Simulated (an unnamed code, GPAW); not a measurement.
# CdI2 (model structure): what the settings do to the optical spectrum

Settings are changed, step by step, from a base run on CdI2 (model structure). The cell was made here by substitution or stacking, whether or not such a phase is known. The cell is first relaxed with the unnamed code.

Method: DFT, revPBE, plane-wave PAW (GPAW data sets), scalar-relativistic, RPA, optical limit, in GPAW 26.7.0.

### 1. Set-up

The cell holds 3 atoms: 2 I and 1 Cd. Cell: a = 4.302 Å, b = 4.302 Å, c = 30.578 Å, α = 90.0°, β = 90.0°, γ = 60.0°. All Br replaced by I in a single layer of CdBr2. Vacuum lies along c. The height across the vacuum is the one that the program set for its solve, not the one typed.

Coordinates:

```cif
data_structure
_symmetry_space_group_name_H-M 'P 1'
_symmetry_Int_Tables_number 1
_cell_length_a 4.3018
_cell_length_b 4.3018
_cell_length_c 30.5776
_cell_angle_alpha 90.000
_cell_angle_beta 90.000
_cell_angle_gamma 60.000
_cell_volume 490.04
loop_
_atom_site_label
_atom_site_type_symbol
_atom_site_fract_x
_atom_site_fract_y
_atom_site_fract_z
_atom_site_occupancy
I1 I 0.00000 0.00000 0.36792 1
I2 I 0.33333 0.33333 0.25710 1
Cd3 Cd 0.66667 0.66667 0.31251 1
```

### 2. Relaxation

Spectra hang on bond lengths, so the cell is first brought to its minimum.

This step: DFT, revPBE, plane-wave PAW, default files, scalar-relativistic, relaxation (unnamed code).

Contents of input.yaml:

```yaml
crystal:
  lattice:
    - [4.3017968742, 0.0, 0.0]
    - [2.1508984371, 3.725465375, 0.0]
    - [0.0, 0.0, 19.11166667]
  atoms:
    - { symbol: I, position: [0.0, 0.0, 0.58865788] }
    - { symbol: I, position: [0.3333333333, 0.3333333333, 0.41134212] }
    - { symbol: Cd, position: [0.6666666667, 0.6666666667, 0.5] }
  periodic: [true, true, false]
kpoints:
  mp_grid: { grid: [6, 6, 1] }
scf:
  occupations: { method: fermi_dirac, width: 0.05 }
hamiltonian:
  xc: revpbe
output:
  forces: true
  stress: true
relax:
  f_tol: 0.02
  max_steps: 50
  cell: {}
```

The run is started by

```console
dft run input.yaml --threads 1 --pin off --max-ram 4096MiB --backend cpu --events-out ev --progress --plain --runs-dir out
```

Numbers of over 12 decimals in the logs are rounded to 6 here.

Output:

```text
[...]
F+E_penalty+E_count = -23301.01046670 eV   max|allowed force component| = 1.849e-3 eV/Å   (the final SCF, on the basis selected at the relaxed cell)
  cell:  # Å, volume = 512.9108 Å³
    - [4.401026, 0, 0]
    - [2.200513, 3.811400, 0]
    - [0, 0, 30.577599]
  atoms:
    - { symbol: I, position: [-2.432030345286334e-19, 0, 0.368849] }
    - { symbol: I, position: [0.333333, 0.333333, 0.256173] }
    - { symbol: Cd, position: [0.666667, 0.666667, 0.312511] }
[key lines of the parts left out:]
SCF converged after 9 iterations
Free energy (F): -23301.010467 eV
Fermi energy:    -5.137646 eV
P = ½ c Tr σ = 0.0037 N/m
```

Elapsed: 31 s, on 1 thread of Arm Neoverse V2, shared host; peak memory 0.61 GiB.

With the open boundary the program solves in a cell lengthened to 30.6 Å along the normal; volumes below are of that cell.

Step by step:

```tsv
step	energy less that of the first step (eV)	largest force component (eV/Å)	volume (Å³)
1	0.0000	0.3185	490.04
2	-0.0244	0.1495	496.76
3	-0.0344	0.0292	502.67
4	-0.0375	0.0147	510.36
5	-0.0377	0.0018	512.91
6*	-0.0384	0.0018	512.91
```

Relaxation steps marked * repeat the geometry before them on a plane-wave basis chosen anew for their cell, so energy and pressure can jump there.

Forces are held to the 12 operations that the run works with; a distortion that breaks them can't arise in this run.

```tsv
cell as run	before	after	change
a (Å)	4.302	4.401	+2.3 %
b (Å)	4.302	4.401	+2.3 %
```

The atoms that moved most (Å, along periodic axes as changes of fractional coordinates times the final cell, across vacuum about the mean position):

```tsv
atom	dx	dy	dz	length
I1	0.000	0.000	0.028	0.028
I2	0.000	0.000	-0.028	0.028
```

Final coordinates:

```xyz
3
Lattice="4.4010 0.0000 0.0000 2.2005 3.8114 0.0000 0.0000 0.0000 30.5776" Properties=species:S:1:pos:R:3
I     0.0000    0.0000   11.2785
I     2.2005    1.2705    7.8332
Cd    4.4010    2.5409    9.5558
```

The relaxation ends with a largest force component of 0.0018 eV/Å.

### 3. Ground state

The self-consistent density comes first; it also tells whether there is a gap, which decides the occupations and the need for a Drude term.

This step: DFT, revPBE, plane-wave PAW (GPAW data sets), scalar-relativistic, ground state (GPAW 26.7.0).

The cell differs from the one that the last finished run ended in (c 30.578 → 19.112 Å).

Contents of gs.py:

```python
from ase import Atoms
from ase.dft.bandgap import bandgap
from gpaw import GPAW, PW, FermiDirac

atoms = Atoms(['I', 'I', 'Cd'],
              cell=[[4.401025774111, 0.000000000029, 0.000000000000],
                    [2.200512887031, 3.811400123105, 0.000000000000],
                    [0.000000000000, 0.000000000000, 19.111666670000]],
              scaled_positions=[[1.000000000000, 1.000000000000, 0.590137095200],
                                [0.333333333333, 0.333333333333, 0.409862904800],
                                [0.666666666667, 0.666666666667, 0.500000000000]],
              pbc=[True, True, False])
atoms.calc = GPAW(mode=PW(500), xc='revPBE', kpts={'size': (6, 6, 1), 'gamma': True},
                  occupations=FermiDirac(0.05), maxiter=150, txt='gs.txt')
print('energy (eV)', atoms.get_potential_energy())
print('Fermi level (eV)', atoms.calc.get_fermi_level())
print('valence electrons', atoms.calc.get_number_of_electrons())
print('gap (eV)', bandgap(atoms.calc, output=None)[0])
print('direct gap (eV)', bandgap(atoms.calc, direct=True, output=None)[0])
atoms.calc.write('gs.gpw')
```

The run is started by

```console
OMP_NUM_THREADS=1 python gs.py
```

Output:

```text
__  _  _
 | _ |_)|_||  |
 |__||  | ||/\| - 26.7.0

Versions:
  Python: 3.12.14
  ASE:    3.29.0
  Numpy:  2.5.5
  Scipy:  1.18.1
  Libxc:  7.0.0

Input parameters:
  mode=PW(ecut=500.0),
  kpts=MonkhorstPack(size=(6, 6, 1), gamma=True),
  maxiter=150,
  occupations=Occupations(name='fermi-dirac', width=0.05, fixmagmom=False),
  xc=XC(name='revPBE')

Diagonalizing LCAO Hamiltonian
Converting LCAO to pw mode

[...]
|         15 |         2.934 |     0.000 |
|         16 |         2.934 |     0.000 |

Gap: 2.552 eV
Transition (v -> c):
  (s=0, k=1, n=12, [0.17, 0.17, 0.00]) -> (s=0, k=6, n=13, [0.50, 0.50, 0.00])
Direct/indirect transitions are different
Direct gap: 2.684 eV
Transition at: (s=0, k=6, n=12, [0.50, 0.50, 0.00])
vacuum-level: 3.070  # V

--- standard output ---
energy (eV) -4.982219
Fermi level (eV) -1.889987
valence electrons 26.0
gap (eV) 2.551972
direct gap (eV) 2.684275
[key lines of the parts left out:]
Converged in 9 steps
Free energy:      -4.982219
dipole moment: (-32.528650, -18.780425, 0.000122)  # |e|*Ang
```

Numbers from this step:

```
energy                 : -4.982 eV
Fermi energy           : -1.890 eV
gap on the k-mesh      : 2.552 eV
direct gap on the mesh : 2.684 eV
electrons              : 26
```

There is a gap, 2.55 eV on this mesh (points off the mesh can give less), so no carriers' term is needed.

### 4. Bands for the response

At the fixed density, many empty bands are solved on the mesh of the response, since the spectrum sums over them.

This step: DFT, revPBE, plane-wave PAW (GPAW data sets), scalar-relativistic, bands at fixed density (GPAW 26.7.0).

Contents of nscf.py:

```python
from ase.dft.bandgap import bandgap
from gpaw import GPAW, FermiDirac

calc = GPAW('gs.gpw').fixed_density(kpts={'size': (18, 18, 1), 'gamma': True}, nbands=66, convergence={'bands': 60},
                                    occupations=FermiDirac(0.001), txt='nscf.txt')
print('gap (eV)', bandgap(calc, output=None)[0])
print('direct gap (eV)', bandgap(calc, direct=True, output=None)[0])
print('top band over the Fermi level (eV)', min(calc.get_eigenvalues(kpt=k)[59] for k in range(len(calc.get_ibz_k_points()))) - calc.get_fermi_level())
calc.write('full.gpw', mode='all')
```

The run is started by

```console
OMP_NUM_THREADS=1 python nscf.py
```

Output:

```text
Diagonalizing LCAO Hamiltonian
Converting LCAO to pw mode
convergence criteria:
- Maximum integral of absolute [eigenst]ate change: 4e-08 eV^2 / valence electron
maximum number of iterations: 150

SCF iterations
|iter     |      energy | eigst |  dens |
|iter:   1||             | +3.68 |       |
|iter:   2||             | +2.23 |       |
|iter:   3||             | +1.23 |       |
[...]
|iter:  15||             | -6.88 |       |
|iter:  16||             | -7.30 |       |
|iter:  17||             | -7.61c|       |
SCF steps: 17
  __  _  _
 | _ |_)|_||  |
 |__||  | ||/\| - 26.7.0

Versions:
  Python: 3.12.14
  ASE:    3.29.0
  Numpy:  2.5.5
  Scipy:  1.18.1
  Libxc:  7.0.0

Input parameters:
  mode=PW(ecut=500.0),
  convergence={'bands': 60},
  gpts=array([ 24,  24, 100]),
  kpts=MonkhorstPack(size=(18, 18, 1), gamma=True),
  maxiter=150,
  nbands=66,
  occupations=Occupations(name='fermi-dirac', width=0.001, fixmagmom=False),
  parallel={},
  xc=XC(name='revPBE')

--- standard output ---
gap (eV) 2.546142
direct gap (eV) 2.684275
top band over the Fermi level (eV) 16.560268
```

Numbers from this step:

```
gap on the k-mesh : 2.546 eV
```

### 5. Dielectric function, RPA

Transitions between filled and empty bands, summed over the zone, give the optical response, so mesh, band count and broadening shape it.

The induced potential is part of this response.

This step: DFT, revPBE, plane-wave PAW (GPAW data sets), scalar-relativistic, RPA, optical limit (GPAW 26.7.0).

Contents of df.py:

```python
from gpaw.response.df import DielectricFunction

df = DielectricFunction('full.gpw', frequencies={'type': 'nonlinear', 'domega0': 0.03, 'omega2': 8},
                        ecut=50,
                        eta=0.2,
                        nbands=60,
                        truncation='2D',
                        txt='df.txt')
for direction in ['x', 'z']:
    df.get_polarizability(xc='RPA', direction=direction, filename=f'df_{direction}.csv')
```

The run is started by

```console
OMP_NUM_THREADS=1 python df.py
```

Output:

```text
Using integrator: PointIntegrator
NonLinearFrequencyDescriptor(from 0.000 to 31.481 eV, 400 points)
Nonperiodic BCs:  [False False  True]
Using integrator: PointIntegrator
NonLinearFrequencyDescriptor(from 0.000 to 31.481 eV, 400 points)
Nonperiodic BCs:  [False False  True]

Calculating chi0 body with:
    Ground state adapter containing:
    Number of spins: 1
    Number of kpoints: 324
    Number of irreducible kpoints: 37
    Number of completely occupied states: 13
    Number of partially occupied states: 13

    Linear response parametrization:
    q_c: [0.0, 0.0, 0.0]
[...]
Calculating chi0 optical extensions with:
    Ground state adapter containing:
    Number of spins: 1
    Number of kpoints: 324
    Number of irreducible kpoints: 37
    Number of completely occupied states: 13
    Number of partially occupied states: 13

    Linear response parametrization:
    Number of frequency points: 400
    Planewave cutoff: 50.0
    Number of bands: 60
    Number of planewaves: 269
    Broadening (eta): 0.2
Integrating chi0 head and wings.

Symmetries of q_c:
    Direct symmetries (Uq -> q): 6
    Indirect symmetries (TUq -> q): 6
In total 12 allowed symmetries.

37 groups of equivalent kpoints. 88.580247% reduction.

Integral kind: spectral function wings
```

Numbers from this step:

| Quantity | Value |
| --- | --- |
| static polarisability along x | 2.04 Å |
| strongest absorbance peak | 5.496 eV |
| peak absorbance | 10.93 % |

The absorbance of the free sheet, E ∥ x has structure finer than the step of the table below, so its rows give means over 0.5 eV, whole bins alone (the curve runs from 0 to 15.0 eV). Peaks (eV: height): 3.94: 7.64, 5.51: 10.9, 6.76: 9.47.

Values under the direct gap are tails of Lorentzian lines. Table of absorbance of the free sheet, E ∥ x by photon energy; means over each step:

photon energy (eV), absorbance of the free sheet, E ∥ x (%) and a bar:
```
      0.5        0.0 
      1.0        0.0 
      1.5        0.1 
      2.0        0.2 
      2.5        0.4 #
      3.0        1.8 #####
      3.5        4.3 #############
      4.0        7.1 #####################
      4.5        5.9 #################
      5.0        7.7 ######################
      5.5       10.3 ##############################
      6.0        8.2 ########################
      6.5        8.6 #########################
      7.0        9.2 ###########################
      7.5        8.7 ##########################
      8.0        7.4 ######################
      8.5        7.9 #######################
      9.0        7.2 #####################
      9.5        6.1 ##################
     10.0        5.8 #################
     10.5        5.5 ################
     11.0        5.2 ###############
     11.5        4.8 ##############
     12.0        4.5 #############
     12.5        4.5 #############
     13.0        4.2 ############
     13.5        4.2 ############
     14.0        4.0 ############
     14.5        4.1 ############
```

### 6. Scissors of 1.5 eV

A scissors shift moves all empty bands up rigidly, as a cheap stand-in for the quasiparticle correction.

Changes to df.py since step 5:

```diff
@@ -7,4 +7,5 @@
                         truncation='2D',
+                        eshift=1.5,
                         txt='df.txt')
-for direction in ['x', 'z']:
+for direction in ['x']:
     df.get_polarizability(xc='RPA', direction=direction, filename=f'df_{direction}.csv')
```

The run is started by

```console
OMP_NUM_THREADS=1 python df.py
```

Output:

```text
Using integrator: PointIntegrator
NonLinearFrequencyDescriptor(from 0.000 to 31.481 eV, 400 points)
Nonperiodic BCs:  [False False  True]
Using integrator: PointIntegrator
NonLinearFrequencyDescriptor(from 0.000 to 31.481 eV, 400 points)
Nonperiodic BCs:  [False False  True]

Calculating chi0 body with:
    Ground state adapter containing:
    Number of spins: 1
    Number of kpoints: 324
    Number of irreducible kpoints: 37
    Number of completely occupied states: 13
    Number of partially occupied states: 13

    Linear response parametrization:
    q_c: [0.0, 0.0, 0.0]
[...]
Calculating chi0 optical extensions with:
    Ground state adapter containing:
    Number of spins: 1
    Number of kpoints: 324
    Number of irreducible kpoints: 37
    Number of completely occupied states: 13
    Number of partially occupied states: 13

    Linear response parametrization:
    Number of frequency points: 400
    Planewave cutoff: 50.0
    Number of bands: 60
    Number of planewaves: 269
    Broadening (eta): 0.2
Integrating chi0 head and wings.

Symmetries of q_c:
    Direct symmetries (Uq -> q): 6
    Indirect symmetries (TUq -> q): 6
In total 12 allowed symmetries.

37 groups of equivalent kpoints. 88.580247% reduction.

Integral kind: spectral function wings
```

Numbers from this step:

```
static polarisability along x : 1.63 Å
strongest absorbance peak     : 6.990 eV
peak absorbance               : 13.60 %
```

The absorbance of the free sheet has structure finer than the step of the table below, so its rows give means over 0.5 eV, whole bins alone (the curve runs from 0 to 15.0 eV). Peaks (eV: height): base run 3.94: 7.64, 5.51: 10.9, 6.76: 9.47; scissors of 1.5 eV 5.42: 10.3, 6.99: 13.6, 8.27: 11.4.

The runs together. Table of absorbance of the free sheet by photon energy; means over each step:

```tsv
photon energy (eV)	base run (%)	scissors of 1.5 eV (%)
0.5	0.00573	0.00238
1.0	0.0237	0.00935
1.5	0.0628	0.0224
2.0	0.151	0.0444
2.5	0.431	0.0813
3.0	1.85	0.147
3.5	4.30	0.285
4.0	7.09	0.707
4.5	5.93	2.75
5.0	7.67	6.05
5.5	10.3	9.56
6.0	8.23	7.85
6.5	8.62	9.84
7.0	9.19	12.8
7.5	8.73	10.2
8.0	7.40	10.5
8.5	7.87	11.1
9.0	7.16	10.4
9.5	6.15	8.79
10.0	5.75	9.25
10.5	5.52	8.37
11.0	5.17	7.16
11.5	4.78	6.67
12.0	4.54	6.38
12.5	4.45	5.96
13.0	4.23	5.50
13.5	4.23	5.20
14.0	4.02	5.06
14.5	4.05	4.79
```

The static polarisability goes from 2.04 to 1.63 Å and the strongest peak goes from 5.50 to 6.99 eV.

(Continued in part 2 of 2.)

[Machine, clock and banner lines and Python warnings are left out of the logs.]

[Logs are printed without paths, hosts, clocks, repeated set-up lines and the standing remarks that a program may print on its own settings, such as how far it seeks lower states.]

[Hosts, paths, dates, database ids (printed as entryN), source tags and the programs' standing remarks are cut or masked in the printed files.]
